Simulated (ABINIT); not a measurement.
# SiC (Moissanite): a self-consistent loop beyond G0W0, cycle by cycle, part 4 of 4

How far does self-consistency move the gap of SiC (Moissanite)?

ABINIT 10.8.3; PBE and many-body steps on it, plane waves. Known limits of the many-body steps: not at the basis limit; coarse k mesh.

So far. Step 20 (Self-consistent COHSEX, cycle 6): Against the cycle before, the gap moves by −0.021 eV.

### 22. Screening, 3×3×4 mesh, 75 bands, screening to 136.1 eV

This step: RPA screening on PBE from quasiparticle energies and orbitals, plane waves, norm-conserving pseudopotentials.

File run.abi:

```
acell 3*1.0 Angstrom
rprim 
  3.075999999976 0.000000000005 0.000000000000
  -1.537999999993 2.663894142018 0.000000000000
  0.000000000000 0.000000000000 5.048000000000
ntypat 2
znucl 14 6
natom 4
typat 1 1 2 2
xred 
  0.333333333333 0.666666666667 0.000000000000
  0.666666666667 0.333333333333 0.500000000000
  0.333333333333 0.666666666667 0.385000000000
  0.666666666667 0.333333333333 0.885000000000
pp_dirpath "pseudos"
pseudos "Si.upf, C.upf"
ecut 37
ngkpt 3 3 4
nshiftk 1
shiftk 0 0 0
kptopt 1
chksymbreak 0
istwfk *1
occopt 1
irdwfk 1
optdriver 3
nband 75
ecuteps 5
inclvkb 2
awtr 1
symchi 1
gwcalctyp 27
nfreqre 1
nfreqim 0
irdqps 1
nqptdm 8
qptdm 
  0.3333333333 0.0000000000 0.0000000000
  0.3333333333 0.3333333333 0.0000000000
  0.0000000000 0.0000000000 0.2500000000
  0.3333333333 0.0000000000 0.2500000000
  0.3333333333 0.3333333333 0.2500000000
  0.0000000000 0.0000000000 0.5000000000
  0.3333333333 0.0000000000 0.5000000000
  0.3333333333 0.3333333333 0.5000000000
indata_prefix "in"
outdata_prefix "out"
tmpdata_prefix "tmp"
```

File mrgscr.stdin:

```
2
merged
q0_SCR
out_SCR
1
```

Command:

```bash
> OMP_NUM_THREADS=1 mpirun -n 4 abinit run.abi > log; mrgscr < mrgscr.stdin
```

Numbers of over 12 decimals in the logs are rounded to 6 here.

The log of the run:

```text
.Version 10.8.3 of ABINIT. v10.8.2 released Aug 2026.

 Symmetries : space group P6_3 m c (#186); Bravais hP (primitive hexag.)
[... echo of the input left out ...]
== DATASET  1 ==================================================================
-   mpi_nproc: 4, omp_nthreads: 1 (-1 if OMP is not activated)

--- !DatasetInfo
iteration_state: {dtset: 1, }
dimensions: {natom: 4, nkpt: 9, mband: 75, nsppol: 1, nspinor: 1, nspden: 1, mpw: 3018, }
cutoff_energies: {ecut:  37.0, pawecutdg:  -1.0, }
[...]
q-point number  1        q = ( 0.333333, 0.000000, 0.000000) [r.l.u.]
--------------------------------------------------------------------------------
[... chi0 elements left out ...]
  Average fulfillment of the sum rule on Im[epsilon] for q-point    2 :     94.13  [%]

--------------------------------------------------------------------------------
  q-point number  2        q = ( 0.333333, 0.333333, 0.000000) [r.l.u.]
--------------------------------------------------------------------------------
[... chi0 elements left out ...]
  Average fulfillment of the sum rule on Im[epsilon] for q-point    3 :     90.44  [%]

 [... 6 further q-points ...]
```

Run time: 6.6 s. Hardware: 4 MPI ranks of Arm Neoverse V1, shared host; peak memory 0.48 GiB.

This step gave:

| Property | Result |
| --- | --- |
| plasma frequency | 23.09 eV |
| plane waves in the screening matrix | 135 |

This screening reads the quasiparticle levels of the cycle before.

### 23. Self-consistent COHSEX, cycle 7

This step: self-consistent COHSEX on PBE, plane waves, norm-conserving pseudopotentials.

Changes to run.abi since step 22:

```diff
@@ -25,14 +25,10 @@
 irdwfk 1
-optdriver 3
+optdriver 4
 nband 75
-ecuteps 5
-inclvkb 2
-awtr 1
-symchi 1
 gwcalctyp 27
-nfreqre 1
-nfreqim 0
-irdqps 1
-nqptdm 8
-qptdm 
+ecutsigx 37
+symsigma 0
+nkptgw 9
+kptgw 
+  0.0000000000 0.0000000000 0.0000000000
   0.3333333333 0.0000000000 0.0000000000
@@ -45,2 +41,16 @@
   0.3333333333 0.3333333333 0.5000000000
+bdgw 
+  1 22
+  1 22
+  1 22
+  1 22
+  1 22
+  1 22
+  1 22
+  1 22
+  1 22
+ecuteps 5
+irdscr 1
+irdqps 1
+rhoqpmix 0.3
 indata_prefix "in"
```

Command:

```bash
> OMP_NUM_THREADS=1 mpirun -n 4 abinit run.abi > log
```

The log of the run:

```text
.Version 10.8.3 of ABINIT. v10.8.2 released Aug 2026.

 Symmetries : space group P6_3 m c (#186); Bravais hP (primitive hexag.)
[... echo of the input left out ...]
== DATASET  1 ==================================================================
-   mpi_nproc: 4, omp_nthreads: 1 (-1 if OMP is not activated)

--- !DatasetInfo
iteration_state: {dtset: 1, }
dimensions: {natom: 4, nkpt: 9, mband: 75, nsppol: 1, nspinor: 1, nspden: 1, mpw: 3018, }
cutoff_energies: {ecut:  37.0, pawecutdg:  -1.0, }
[...]
.  kptgw no:  3; Maximum DeltaE = (  -0.006   0.000) for band index:  9
[...]
.  kptgw no:  8; Maximum DeltaE = (  -0.005  -0.000) for band index: 15
.  kptgw no:  9; Maximum DeltaE = (  -0.005  -0.000) for band index: 12

== END DATASET(S) ==============================================================
================================================================================

 -outvars: echo values of variables after computation  --------
           etotal      0.0000000000E+00
            nband          75
             nkpt           9
          spgroup         186
 [... the other variables as echoed above ...]

 Calculation completed.
```

It took 23 s on 4 MPI ranks; peak memory 1 GiB; 92 s of CPU time.

Numbers from this step:

```
quasiparticle gap on the mesh                         : 3.842 eV
gap of the density functional on the mesh             : 2.329 eV
k of the valence top                                  : 0, 0, 0
k of the conduction bottom                            : 0.3333, 0.3333, 0
least direct quasiparticle gap on the computed points : 6.388 eV
```

Against the cycle before, the gap moves by −0.008 eV.

### 24. The runs together

Times are wall times on 4 MPI ranks of Arm Neoverse V1, shared host, good to a factor of about two. A run's time includes the screening step that it read.

| run | mesh | bands | screening cutoff (eV) | DFT gap (eV) | gap on the mesh (eV) | direct (eV) | ε∞ used | time |
| --- | --- | --- | --- | --- | --- | --- | --- | --- |
| G0W0 | 3×3×4 | 75 | 136.1 | 2.329 | 2.740 | 5.217 | 8.94 | 15 s |
| self-consistent COHSEX, cycle 1 | 3×3×4 | 75 | 136.1 | 2.329 | 3.603 | 6.085 | 8.94 | 32 s |
| self-consistent COHSEX, cycle 2 | 3×3×4 | 75 | 136.1 | 2.329 | 3.908 | 6.417 | 7.43 | 33 s |
| self-consistent COHSEX, cycle 3 | 3×3×4 | 75 | 136.1 | 2.329 | 3.943 | 6.462 | 7.20 | 33 s |
| self-consistent COHSEX, cycle 4 | 3×3×4 | 75 | 136.1 | 2.329 | 3.908 | 6.438 | 7.17 | 33 s |
| self-consistent COHSEX, cycle 5 | 3×3×4 | 75 | 136.1 | 2.329 | 3.871 | 6.411 | 7.18 | 33 s |
| self-consistent COHSEX, cycle 6 | 3×3×4 | 75 | 136.1 | 2.329 | 3.850 | 6.395 | 7.20 | 33 s |
| self-consistent COHSEX, cycle 7 | 3×3×4 | 75 | 136.1 | 2.329 | 3.842 | 6.388 | 7.21 | 34 s |

### 25. Summary of results

| Property | Result |
| --- | --- |
| G0W0 | 2.740 eV |
| self-consistent COHSEX, cycle 1 | 3.603 eV |
| self-consistent COHSEX, cycle 2 | 3.908 eV |
| self-consistent COHSEX, cycle 3 | 3.943 eV |
| self-consistent COHSEX, cycle 4 | 3.908 eV |
| self-consistent COHSEX, cycle 5 | 3.871 eV |
| self-consistent COHSEX, cycle 6 | 3.850 eV |
| self-consistent COHSEX, cycle 7 | 3.842 eV |
| known limits | not at the basis limit; coarse k mesh |

Only the bands that the input lists are updated; the others, empty or deep, keep the functional's energies or take a rigid shift. Self-consistent COHSEX ends at 3.84 eV, +1.10 eV from G0W0, after 7 cycles that took 3.7 min beside the first screening; the last moved the gap by 0.008 eV. Against experiment, by self-consistent COHSEX, cycle 7: the gap of 3.84 eV lies +0.51 eV from the measured 3.33 eV (kind not stated, quoted 2020). These are gaps on the mesh, at modest bands and cutoff. The calculation has static nuclei and no excitons; a measured gap holds zero-point and thermal motion, which mostly lowers it. Bands and cutoff are finite, so the gap is not at the basis limit. The miss can reach some tenths of an eV and take either sign; the mesh is an error of its own. The 3×3×4 mesh is coarse for this cell, which bears on the long-range parts of exchange and screening. In the updated screening the q = 0 part is built from Kohn-Sham bands under a rigid shift, the other q from the quasiparticle levels.

[Paths, hosts, dates, memory and timing lines, banners, echoed tables and standing remarks are left out of the program output.]

[Logs are printed without paths, hosts, clocks, repeated set-up lines and the standing remarks that a program may print on its own settings, such as how far it seeks lower states.]

[Runs of the session that timed out or met a known fault of the program may be left out.]

[Hosts, paths, dates, database ids (printed as entryN), source tags and the programs' standing remarks are cut or masked in the printed files.]

[G0W0 gaps are taken among the corrected bands and points alone; a level outside them can change the order at an edge.]

[Where the unnamed code stands beside ABINIT at settings called matched, ABINIT's density can come from a denser mesh and the files from another edition; pairs whose starting gaps differed by over 0.03 eV were left out, so agreement reads better than it is.]
